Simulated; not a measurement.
# SrO (Fm-3m): Al_Sr, q = 0

Wanted: the geometry of Al_Sr at charge 0 in SrO (Fm-3m), and the states that it brings. We take a cell of 54 host atoms with 1 Sr taken out and 1 Al put in.

Method: plane-wave PAW DFT, r2SCAN; relaxation and single points of a defect supercell.

### Step 1. Set-up

The cell holds 54 atoms: 26 Sr, 27 O and 1 Al. Cell: a = 10.947 Å, b = 10.947 Å, c = 10.947 Å, α = 60.0°, β = 60.0°, γ = 60.0°. It derives from SrO (space group Fm-3m). Nearest the centre at fractional (0.500, 0.500, 0.500): Al27 at 0.00 Å, O30 at 2.58 Å, O36 at 2.58 Å, O52 at 2.58 Å, O48 at 2.58 Å, O46 at 2.58 Å, O34 at 2.58 Å, Sr11 at 3.65 Å.

As a file:

```xyz
54
Lattice="0.0000 7.7404 7.7404 7.7404 0.0000 7.7404 7.7404 7.7404 0.0000" Properties=species:S:1:pos:R:3 pbc="T T T"
Sr    2.5801    2.5801    2.5801
O     0.0000    0.0000    0.0000
Sr    5.1603    5.1603    2.5801
O     2.5801    2.5801    0.0000
Sr    7.7404    7.7404    2.5801
O     5.1603    5.1603    0.0000
Sr    5.1603    2.5801    5.1603
O     2.5801    0.0000    2.5801
Sr    7.7404    5.1603    5.1603
O     5.1603    2.5801    2.5801
Sr   10.3205    7.7404    5.1603
O     7.7404    5.1603    2.5801
Sr    7.7404    2.5801    7.7404
O     5.1603    0.0000    5.1603
Sr   10.3205    5.1603    7.7404
O     7.7404    2.5801    5.1603
Sr   12.9007    7.7404    7.7404
O    10.3205    5.1603    5.1603
Sr    2.5801    5.1603    5.1603
O     0.0000    2.5801    2.5801
Sr    5.1603    7.7404    5.1603
O     2.5801    5.1603    2.5801
Sr    7.7404   10.3205    5.1603
O     5.1603    7.7404    2.5801
Sr    5.1603    5.1603    7.7404
O     2.5801    2.5801    5.1603
Al    7.7404    7.7404    7.7404
O     5.1603    5.1603    5.1603
Sr   10.3205   10.3205    7.7404
O     7.7404    7.7404    5.1603
Sr    7.7404    5.1603   10.3205
O     5.1603    2.5801    7.7404
Sr   10.3205    7.7404   10.3205
O     7.7404    5.1603    7.7404
Sr   12.9007   10.3205   10.3205
O    10.3205    7.7404    7.7404
Sr    2.5801    7.7404    7.7404
O     0.0000    5.1603    5.1603
Sr    5.1603   10.3205    7.7404
O     2.5801    7.7404    5.1603
Sr    7.7404   12.9007    7.7404
O     5.1603   10.3205    5.1603
Sr    5.1603    7.7404   10.3205
O     2.5801    5.1603    7.7404
Sr    7.7404   10.3205   10.3205
O     5.1603    7.7404    7.7404
Sr   10.3205   12.9007   10.3205
O     7.7404   10.3205    7.7404
Sr    7.7404    7.7404   12.9007
O     5.1603    5.1603   10.3205
Sr   10.3205   10.3205   12.9007
O     7.7404    7.7404   10.3205
Sr   12.9007   12.9007   12.9007
O    10.3205   10.3205   10.3205
```

Screening for the image-charge correction: ε∞ = 3.86, ε0 = 21.43, computed on the host (DFPT, PBEsol, on the r2SCAN cell), and a cell off the functional's own equilibrium shifts the ionic part.

The cell's shortest repeat is 10.9 Å.

The total moment is held at 1 μB.

### Step 2. Relaxing the atoms, r2SCAN

Each atom starts 0.05 Å or so off its site in a random direction: a symmetric start keeps its symmetry, and would miss off-centre moves and Jahn–Teller distortions. Forces are taken at one point at (¼, ¼, ¼). The electron count is odd, so at least one spin is unpaired; this run locks the moment at 1 μB.

File q0_M1.relax/input.yaml:

```yaml
crystal:
  lattice:
    - [0.0, 2.58013597, 2.58013597]
    - [2.58013597, 0.0, 2.58013597]
    - [2.58013597, 2.58013597, 0.0]
  atoms:
    - { symbol: Sr, position: [0.5, 0.5, 0.5] }
    - { symbol: O, position: [0.0, 0.0, 0.0] }
  supercell: [3, 3, 3]
  defects: [{ substitution: { at: 26, symbol: Al } }]
basis:
  ecutwfc: 500
  xc_grid: 2
hamiltonian:
  xc: r2scan
  pseudopotentials: { kind: paw, paw: { folder: soft_1 } }
kpoints:
  mp_grid: { grid: [1, 1, 1], shift: [0.25, 0.25, 0.25] }
magnetization:
  spin_polarized: true
  initial_magnetization: 1
  spin_locking: { lock_magnetization: hard }
scf:
  occupations: { method: fixed }
  max_iter: 60
output:
  forces: true
  charged_corrections: { epsilon: 3.86, static_epsilon: 21.43 }
relax:
  f_tol: 0.02
  max_steps: 80
  random_displacement: { amplitude: 0.05, seed: 6564 }
checkpoint:
  write: "../q0_M1.relax.run"
  compress: false
  write_wavefunctions: true
  write_every: 100000
```

Launch:

```
$ dft run input.yaml --threads 4 --pin off --max-ram 15073MiB --backend cpu --events-out ev --progress --plain --runs-dir out
```

Numbers of over 12 decimals in the logs are rounded to 6 here.

The log of the run:

```text
[... repeated set-up lines and file paths are left out, and long positions are rounded to six places ...]
Warning: This run holds its total moment fixed (magnetization.spin_locking.lock_magnetization: hard) and mixes its density by anderson or broyden (scf.mixing.algorithm, typed or taken by auto). [...]
Engine: dft, aarch64-unknown-linux-gnu
Pseudopotentials: kind: paw
Pseudopotential: Sr, paw, valence charge 10, recommended cutoff 500 eV (meta_gga), soft_1/Sr.paw
Pseudopotential: O, paw, valence charge 6, recommended cutoff 500 eV (meta_gga), soft_1/O.paw
Pseudopotential: Al, paw, valence charge 3, recommended cutoff 500 eV (meta_gga), soft_1/Al.paw
Functional definition: r2SCAN
  parameter k0 = 0.174
  parameter k1 = 0.065
  parameter a1 = 4.9479
  exchange = r2scan_x(k0 = k0, k1 = k1, a1 = a1)
  correlation = r2scan_c
Crystal: 54 atoms, lattice volume = 927.516 Å³
Basis set: ecut = 500 eV, 23505 PW (Γ), exchange–correlation on 160×160×160 points (8 copies of the dense FFT grid, shifted against one another)
Bands: 267, of which v1, the nominal top of the filled ones, is band 213 counted from 1 (212 counted from 0)
Symmetry: 1 space group operations
k-points: 1
Non-local potential: Sr, projectors of the file, l = 0: 3, l = 1: 2, l = 2: 2
Non-local potential: O, projectors of the file, l = 0: 2, l = 1: 2, l = 2: 1
Non-local potential: Al, projectors of the file, l = 0: 2, l = 1: 2, l = 2: 1
PAW form: soft (Blöchl's): semilocal exchange-correlation on the pseudo side does not see the compensation charge
PAW frozen core: Sr, regenerated for the run's functional (the file was generated under x = pbe(κ = 0.804, μ = 0.219515), c = pbe(β = 0.066725))
PAW frozen core: O, regenerated for the run's functional (the file was generated under x = pbe(κ = 0.804, μ = 0.219515), c = pbe(β = 0.066725))
PAW frozen core: Al, regenerated for the run's functional (the file was generated under x = pbe(κ = 0.804, μ = 0.219515), c = pbe(β = 0.066725))
PAW one-centre angular grid: Sr, 302 points (default); XC on 160 Gauss nodes
PAW one-centre angular grid: O, 302 points (default); XC on 160 Gauss nodes
PAW one-centre angular grid: Al, 302 points (default); XC on 160 Gauss nodes
Initial density: superposition of atomic densities (chi_scale 0.1, normalization cell, long waves kept (reshape's long-wave potential 0.19 eV rms))
Starting moments: Σ|m| = 1 μB on 54 of 54 sites
Initial wavefunctions: pseudopotential atomic-orbital guess
Functional: x = r2scan, c = r2scan; τ floored in thin density (d = 2e-4 eV/Å³)
SCF iter   1: F=—  HF=-108414.539600 eV  |F-HF|=—  |Δ(HF+E_count)|=         —  Δρ=3.83e-2 (↑3.83e-2 ↓3.77e-2)  dr2=5.80e1  dr2_τ=5.01e-1  dr2_m=1.06e-2  M=1.000 μB ∫|m|=1.013 μB  β_m=1.20  ethr=3.10e-3  ⟨swp⟩=8.0  Hψ=2523  notcnv=2  defer=108
preconditioner: auto → Resta (q_TF=auto, 2.396 Å⁻¹)  ε∞=3.2  [insulator: Δε(μ)=0.015 eV  Ē_g=16.018 eV  n_scr=180 (ndim 8)  ℏωp=23.5 eV  f_vac=0.000  ε∞_Penn≈3.2]
spin=Collinear: Resta preconditioning applied to the charge; magnetization (m = ρ↑ − ρ↓) channel mixes plain (no charge-response kernel on spin).
SCF iter   2: F=—  HF=-108409.580208 eV  |F-HF|=—  |Δ(HF+E_count)|=    4.96e0  Δρ=1.67e-2 (↑1.58e-2 ↓1.67e-2)  dr2=1.22e1  dr2_τ=1.80e-1  dr2_m=5.67e-2  M=1.000 μB ∫|m|=1.092 μB  β_m=1.20  ethr=3.10e-3  ⟨swp⟩=6.0  Hψ=798  notcnv=0  defer=108  κ⁻¹=1.0e0(r=1)
SCF iter   3: F=—  HF=-108409.661887 eV  |F-HF|=—  |Δ(HF+E_count)|=   8.17e-2  Δρ=1.02e-2 (↑1.02e-2 ↓9.96e-3)  dr2=5.15e0  dr2_τ=3.36e-2  dr2_m=2.91e-3  M=1.000 μB ∫|m|=1.154 μB  β_m=1.20  ethr=2.87e-3  ⟨swp⟩=4.0  Hψ=760  notcnv=0  defer=103  κ⁻¹=3.9e-2(r=2)
SCF iter   4: F=—  HF=-108410.549628 eV  |F-HF|=—  |Δ(HF+E_count)|=   8.88e-1  Δρ=4.49e-3 (↑3.95e-3 ↓4.49e-3)  dr2=6.40e-1  dr2_τ=6.80e-3  dr2_m=1.10e-2  M=1.000 μB ∫|m|=1.204 μB  β_m=1.20  ethr=1.21e-3  ⟨swp⟩=4.5  Hψ=1028  notcnv=0  defer=103  κ⁻¹=1.1e-2(r=3)
SCF iter   5: F=—  HF=-108410.705843 eV  |F-HF|=—  |Δ(HF+E_count)|=   1.56e-1  Δρ=2.34e-3 (↑2.34e-3 ↓2.24e-3)  dr2=1.71e-1  dr2_τ=2.26e-3  dr2_m=9.60e-4  M=1.000 μB ∫|m|=1.170 μB  β_m=1.20  ethr=1.51e-4  ⟨swp⟩=5.0  Hψ=750  notcnv=0  defer=105  κ⁻¹=2.5e-3(r=4)
SCF iter   6: F=—  HF=-108410.738045 eV  |F-HF|=—  |Δ(HF+E_count)|=   3.22e-2  Δρ=1.24e-3 (↑1.24e-3 ↓1.21e-3)  dr2=4.54e-2  dr2_τ=6.85e-4  dr2_m=8.80e-4  M=1.000 μB ∫|m|=1.148 μB  β_m=1.20  ethr=4.01e-5  ⟨swp⟩=3.5  Hψ=607  notcnv=0  defer=105  κ⁻¹=8.3e-4(r=5)
SCF iter   7: F=—  HF=-108410.749695 eV  |F-HF|=—  |Δ(HF+E_count)|=   1.17e-2  Δρ=3.98e-4 (↑3.98e-4 ↓3.93e-4)  dr2=4.32e-3  dr2_τ=9.32e-5  dr2_m=2.45e-5  M=1.000 μB ∫|m|=1.150 μB  β_m=1.20  ethr=1.07e-5  ⟨swp⟩=5.0  Hψ=615  notcnv=0  defer=105  κ⁻¹=1.5e-4(r=6)
SCF iter   8: F=—  HF=-108410.753545 eV  |F-HF|=—  |Δ(HF+E_count)|=   3.85e-3  Δρ=1.94e-4 (↑1.85e-4 ↓1.94e-4)  dr2=9.46e-4  dr2_τ=1.73e-5  dr2_m=3.15e-6  M=1.000 μB ∫|m|=1.152 μB  β_m=1.20  ethr=1.02e-6  ⟨swp⟩=3.0  Hψ=1045  notcnv=0  defer=105  κ⁻¹=8.1e-6(r=7)
SCF iter   9: F=—  HF=-108410.753790 eV  |F-HF|=—  |Δ(HF+E_count)|=   2.46e-4  Δρ=8.95e-5 (↑8.95e-5 ↓8.47e-5)  dr2=1.57e-4  dr2_τ=6.46e-6  dr2_m=1.23e-6  M=1.000 μB ∫|m|=1.152 μB  β_m=1.20  ethr=2.23e-7  ⟨swp⟩=2.0  Hψ=724  notcnv=0  defer=105  κ⁻¹=4.7e-6(r=8)
SCF iter  10: F=—  HF=-108410.753904 eV  |F-HF|=—  |Δ(HF+E_count)|=   1.14e-4  Δρ=3.20e-5 (↑3.20e-5 ↓3.13e-5)  dr2=2.12e-5  dr2_τ=5.34e-7  dr2_m=1.76e-7  M=1.000 μB ∫|m|=1.151 μB  β_m=1.20  ethr=3.68e-8  ⟨swp⟩=2.5  Hψ=774  notcnv=0  defer=105  κ⁻¹=2.7e-6(r=8)
SCF iter  11: F=-108410.753913 eV  HF=-108410.753910 eV  |F-HF|=3.44e-6  |Δ(HF+E_count)|=   5.13e-6  Δρ=2.07e-5 (↑2.07e-5 ↓2.06e-5)  dr2=8.16e-6  dr2_τ=2.20e-7  dr2_m=3.53e-8  M=1.000 μB ∫|m|=1.151 μB  ethr=2.35e-9  ⟨swp⟩=4.0  Hψ=1553  notcnv=0
SCF 1 converged in 11 iterations: F = -108410.753913 eV  dr2 = 8.16e-6
  greatest PAW one-centre occupation: 0.989 electrons in one spin orbital (limit 2), on the Sr atom at site 4 (counted from 0), in its partial waves of l = 0
relax step   1: F+E_penalty+E_count = -108410.75391297 eV  Δ(F+E_penalty+E_count) = +0.000e0 eV  max|allowed force component| = 6.255e-1 eV/Å  Δτ_max = 0.0000 Å  (11 SCF iters, dr2 threshold 1.00e-5 eV, accepted)
[... the SCF cycles and remarks between the steps are left out from here to the last step ...]
relax step   2: F+E_penalty+E_count = -108409.81414739 eV  Δ(F+E_penalty+E_count) = +9.398e-1 eV  max|allowed force component| = 1.309e0 eV/Å  Δτ_max = 0.1949 Å  (9 SCF iters, dr2 threshold 2.45e-5 eV, rejected (line search))
[...]
relax step   8: F+E_penalty+E_count = -108413.22509002 eV  Δ(F+E_penalty+E_count) = -2.880e-1 eV  max|allowed force component| = 1.261e-1 eV/Å  Δτ_max = 0.1974 Å  (7 SCF iters, dr2 threshold 1.00e-4 eV, accepted)
relax step   9: F+E_penalty+E_count = -108413.23385771 eV  Δ(F+E_penalty+E_count) = -8.768e-3 eV  max|allowed force component| = 2.900e-2 eV/Å  Δτ_max = 0.0222 Å  (8 SCF iters, dr2 threshold 9.94e-7 eV, accepted)
SCF iter   1: F=—  HF=-108413.231605 eV  |F-HF|=—  |Δ(HF+E_count)|=         —  Δρ=1.04e-4 (↑1.02e-4 ↓1.04e-4)  dr2=4.01e-4  dr2_τ=9.45e-4  dr2_m=2.62e-6  M=1.000 μB ∫|m|=1.078 μB  β_m=1.20  ethr=5.48e-7  ⟨swp⟩=5.0  Hψ=1278  notcnv=0  defer=105
SCF iter   2: F=—  HF=-108413.232490 eV  |F-HF|=—  |Δ(HF+E_count)|=   8.85e-4  Δρ=6.67e-5 (↑6.65e-5 ↓6.67e-5)  dr2=1.68e-4  dr2_τ=1.92e-6  dr2_m=5.98e-8  M=1.000 μB ∫|m|=1.078 μB  β_m=1.20  ethr=9.44e-8  ⟨swp⟩=2.0  Hψ=977  notcnv=0  defer=104  κ⁻¹=1.0e0(r=1)
SCF iter   3: F=—  HF=-108413.232462 eV  |F-HF|=—  |Δ(HF+E_count)|=   2.76e-5  Δρ=3.66e-5 (↑3.66e-5 ↓3.62e-5)  dr2=4.61e-5  dr2_τ=4.85e-7  dr2_m=1.72e-8  M=1.000 μB ∫|m|=1.078 μB  β_m=1.20  ethr=3.96e-8  ⟨swp⟩=2.5  Hψ=734  notcnv=0  defer=103  κ⁻¹=4.0e-2(r=2)
SCF iter   4: F=—  HF=-108413.234163 eV  |F-HF|=—  |Δ(HF+E_count)|=   1.70e-3  Δρ=1.25e-5 (↑1.25e-5 ↓1.14e-5)  dr2=3.82e-6  dr2_τ=6.98e-8  dr2_m=2.26e-8  M=1.000 μB ∫|m|=1.078 μB  β_m=1.20  ethr=1.08e-8  ⟨swp⟩=2.0  Hψ=812  notcnv=0  defer=95  κ⁻¹=1.4e-3(r=3)
SCF iter   5: F=—  HF=-108413.234164 eV  |F-HF|=—  |Δ(HF+E_count)|=   4.01e-7  Δρ=7.03e-6 (↑6.45e-6 ↓7.03e-6)  dr2=1.34e-6  dr2_τ=1.81e-8  dr2_m=3.99e-9  M=1.000 μB ∫|m|=1.078 μB  β_m=1.20  ethr=8.98e-10  ⟨swp⟩=2.0  Hψ=525  notcnv=0  defer=95  κ⁻¹=4.3e-4(r=4)
SCF iter   6: F=—  HF=-108413.234164 eV  |F-HF|=—  |Δ(HF+E_count)|=   1.30e-7  Δρ=2.13e-6 (↑2.13e-6 ↓1.77e-6)  dr2=1.07e-7  dr2_τ=2.65e-9  dr2_m=2.35e-9  M=1.000 μB ∫|m|=1.078 μB  β_m=1.20  ethr=3.16e-10  ⟨swp⟩=2.0  Hψ=811  notcnv=0  defer=95  κ⁻¹=8.5e-5(r=5)
SCF iter   7: F=-108413.234164 eV  HF=-108413.234164 eV  |F-HF|=9.27e-9  |Δ(HF+E_count)|=   3.57e-8  Δρ=1.33e-6 (↑1.27e-6 ↓1.33e-6)  dr2=3.41e-8  dr2_τ=7.19e-10  dr2_m=8.76e-11  M=1.000 μB ∫|m|=1.078 μB  ethr=2.35e-11  ⟨swp⟩=4.5  Hψ=1395  notcnv=0
SCF 10 converged in 7 iterations: F = -108413.234164 eV  dr2 = 3.41e-8
relax step  10: F+E_penalty+E_count = -108413.23416387 eV  Δ(F+E_penalty+E_count) = -3.062e-4 eV  max|allowed force component| = 1.426e-2 eV/Å  Δτ_max = 0.0041 Å  (7 SCF iters, accepted)
NSCF: frozen V_eff on 1 k-points
the band table was solved once a step of the walk had ended and its energy, with any forces and stress, was formed, with the checks that follow a solve (2879 applications of the Hamiltonian). They found nothing against the state; [...]
iter 1 solved again at ethr=8.07e-12 eV; its pass at ethr=3.10e-3 eV (dr2=3.43e-8 eV) is discarded
SCF iter   1: F=—  HF=-108413.234164 eV  |F-HF|=—  |Δ(HF+E_count)|=         —  Δρ=1.33e-6 (↑1.28e-6 ↓1.33e-6)  dr2=3.42e-8  dr2_τ=7.20e-10  dr2_m=8.62e-11  M=1.000 μB ∫|m|=1.078 μB  β_m=1.20  ethr=8.07e-12  ⟨swp⟩=1.0  Hψ=1490  notcnv=0
SCF iter   2: F=-108413.234164 eV  HF=-108413.234164 eV  |F-HF|=6.84e-9  |Δ(HF+E_count)|=   5.09e-9  Δρ=9.51e-7 (↑9.49e-7 ↓9.51e-7)  dr2=1.96e-8  dr2_τ=3.83e-10  dr2_m=3.31e-12  M=1.000 μB ∫|m|=1.078 μB  ethr=8.05e-12  ⟨swp⟩=2.5  Hψ=968  notcnv=0
SCF 11 converged in 2 iterations: F = -108413.234164 eV  dr2 = 1.96e-8
NSCF: frozen V_eff on 1 k-points
the band table was solved once a step of the walk had ended and its energy, with any forces and stress, was formed, with the checks that follow a solve (1912 applications of the Hamiltonian). They found nothing against the state; [...]
SCF converged after 2 iterations
Stability not checked: this state was not tested for a lower state beside it, because the mixer in use, unlike msr1, does not test its closes by its own steps (another_mixer; see scf.mixing.algorithm and scf.lower_state_search)
Magnetization: 1.0000 μB (213.0000 up, 212.0000 down)
Absolute magnetization: 1.0808 μB (∫|ρ↑−ρ↓|, with the PAW one-centre terms)
Spin contamination: 0.0046 ħ² per cell (⟨S²⟩ above its minimum at these occupations)
Per-site moments (μB) at R_I (Å): [(0.000111992, 1.063742), (0.00384275, 1.027018), (0.000105273, 1.063519), [... 51 left out ...]
Free energy (F): -108413.234164 eV
Harris-Foulkes:  -108413.234164 eV  (|F-HF|=6.84e-9)
Internal energy: -108413.234164 eV  (E = F + TS)
E sigma→0 (E₀):  -108413.234164 eV
Fermi energy:    10.255246 (↑ 10.255246, ↓ 7.344776) eV
--- Per-component energies (eV) ---
  E_band       = -1930.022835
  E_kinetic    = 10739.455275
  E_local      = -23964.197809  (includes V_loc(G=0)·N_el)
  E_nonlocal   = 7451.491766
  E_hartree    = 6533.483332
  E_xc         = -6296.382658
  E_vxc        = -7306.020425  (∫ρ·V_xc dr)
  E_paw        = -75423.389625  (= ΣΔE_a)
  E_vpaw       = -2337.567651  (= ΣTr[D̂ρ^β])
  E_aug_tail   = 0.007252  (compensation charges beyond the density's cutoff)
  E_vtau       = 419.842457  (kinetic-family band-sum trace: ∫τ·v_τ [+ j·A + Jᵃ·Aᵃ] dr)
  E_ewald      = -27448.982237
  E_core_change = -4.719460  (= ΣΔE_core)
  E_smearing   = -0.000000  (= −TS)
  E_closure    = 0.000000  (closes the sum)
  Σ components = -108413.234164   (vs F -108413.234164, Δ=0.00e0)
--- Forces (eV/Å), atoms counted from 1 ---
  atom   1  Sr    -0.00061276     0.00008864     0.00015553
  atom   2  O      0.00009044     0.00027242     0.00098260
  [... 6 atoms left out ...]
  atom   9  Sr    -0.00031473    -0.00222865    -0.00200694
  [... 1 atom left out ...]
  atom  11  Sr     0.00222663    -0.00034034    -0.00194724
  [... 3 atoms left out ...]
  atom  15  Sr     0.00102670    -0.00107143    -0.00059842
  [... 11 atoms left out ...]
  atom  27  Al     0.01331355    -0.01210892    -0.01435515
  [... 2 atoms left out ...]
  atom  30  O     -0.00779913     0.00570584     0.00327871
  [... 3 atoms left out ...]
  atom  34  O     -0.00480559     0.00433559     0.00619438
  [... 1 atom left out ...]
  atom  36  O     -0.00436762     0.00444439     0.00718572
  [... 9 atoms left out ...]
  atom  46  O      0.00236617     0.00041862     0.00009531
  [... 1 atom left out ...]
  atom  48  O     -0.00100630    -0.00235853    -0.00051898
  [... 3 atoms left out ...]
  atom  52  O      0.00005267    -0.00019905    -0.00299345
  [... 2 atoms left out ...]
  max |Σ_I F_I| component: 1.34e-2 eV/Å
--- Band table (eV) ---
  k-point 0 ↑: bands = ["-26.2625", "-26.2237", "-26.2226", "-26.0857", [... 259 left out ...] "15.2837", "15.3890", "15.4335", "15.6338"]
  k-point 0 ↓: bands = ["-26.2599", "-26.2210", "-26.2199", "-26.0856", [... 259 left out ...] "15.3050", "15.3999", "15.4435", "15.6497"]
--- Relaxed structure (10 steps of the walk, 9 accepted, 0 SCFs on fresh bases) ---
  F+E_penalty+E_count = -108413.23416387 eV   max|allowed force component| = 1.426e-2 eV/Å
  atoms:
    - { symbol: Sr, position: [0.164960, 0.166905, 0.167331] }
    - { symbol: O, position: [0.019740, -0.007100, -0.006643] }
    [... 6 atoms left out ...]
    - { symbol: Sr, position: [0.154877, 0.501139, 0.501578] }
    [... 1 atom left out ...]
    - { symbol: Sr, position: [0.154853, 0.501167, 0.841738] }
    [... 3 atoms left out ...]
    - { symbol: Sr, position: [0.154833, 0.841329, 0.501603] }
    [... 11 atoms left out ...]
    - { symbol: Al, position: [0.421836, 0.525582, 0.525980] }
    [... 2 atoms left out ...]
    - { symbol: O, position: [0.343863, 0.370986, 0.642383] }
    [... 3 atoms left out ...]
    - { symbol: O, position: [0.343861, 0.641938, 0.371383] }
    [... 1 atom left out ...]
    - { symbol: O, position: [0.343741, 0.641849, 0.642318] }
    [... 9 atoms left out ...]
    - { symbol: O, position: [0.684172, 0.313542, 0.313980] }
    [... 1 atom left out ...]
    - { symbol: O, position: [0.684010, 0.313544, 0.687684] }
    [... 3 atoms left out ...]
    - { symbol: O, position: [0.684023, 0.687245, 0.313965] }
    [... 2 atoms left out ...]
```

Elapsed: 7.4 min, on 4 threads of Arm Neoverse V1, shared host; peak memory 3.8 GiB.

Relaxation path:

```csv
step,energy less that of the first step (eV),largest force component (eV/Å)
1,0.0000,0.6255
2,0.9398,1.3088
3,-0.5681,0.6825
4,-0.7665,0.9082
5,-1.1384,1.0617
6,-1.6356,0.8651
7,-2.1832,0.8854
8,-2.4712,0.1261
9,-2.4799,0.0290
10,-2.4803,0.0143
```

Relaxation step 2 was tried and not accepted.

The atoms that moved most (Å, from the sites as typed, ahead of the random displacement, the mean shift of all atoms taken out):

```csv
atom,dx,dy,dz,length
Al27,0.402,-0.402,-0.402,0.697
O30,0.107,-0.105,0.378,0.407
O34,0.106,0.378,-0.105,0.406
O36,-0.377,-0.106,-0.106,0.406
O46,-0.300,-0.013,-0.013,0.300
O52,0.013,-0.014,0.299,0.299
O48,0.013,0.299,-0.014,0.299
O2,-0.103,0.103,0.103,0.178
```

The largest force component ends at 0.0143 eV/Å, within the tolerance of 0.02 eV/Å. The energy fell by 2.48 eV, counted from the randomly displaced start.

Neighbours of Al27 at the end:

| atom | distance (Å) |
| --- | --- |
| O30 | 1.848 |
| O36 | 1.848 |
| O34 | 1.848 |
| Sr11 | 3.212 |
| Sr15 | 3.212 |
| Sr9 | 3.212 |
| O52 | 3.327 |
| O48 | 3.327 |
| O46 | 3.328 |

(Continued in part 2 of 2.)

[Logs are printed without paths, hosts, clocks, repeated set-up lines and the standing remarks that a program may print on its own settings, such as how far it seeks lower states.]

[Hosts, paths, dates, database ids (printed as entryN), source tags and the programs' standing remarks are cut or masked in the printed files.]

[A defect's name tells the site on which it was built; relaxed atoms can leave that site.]

[For some hosts the program warned that the k-mesh of the response run may be too coarse for force constants and the static dielectric constant; such warnings are not shown here.]
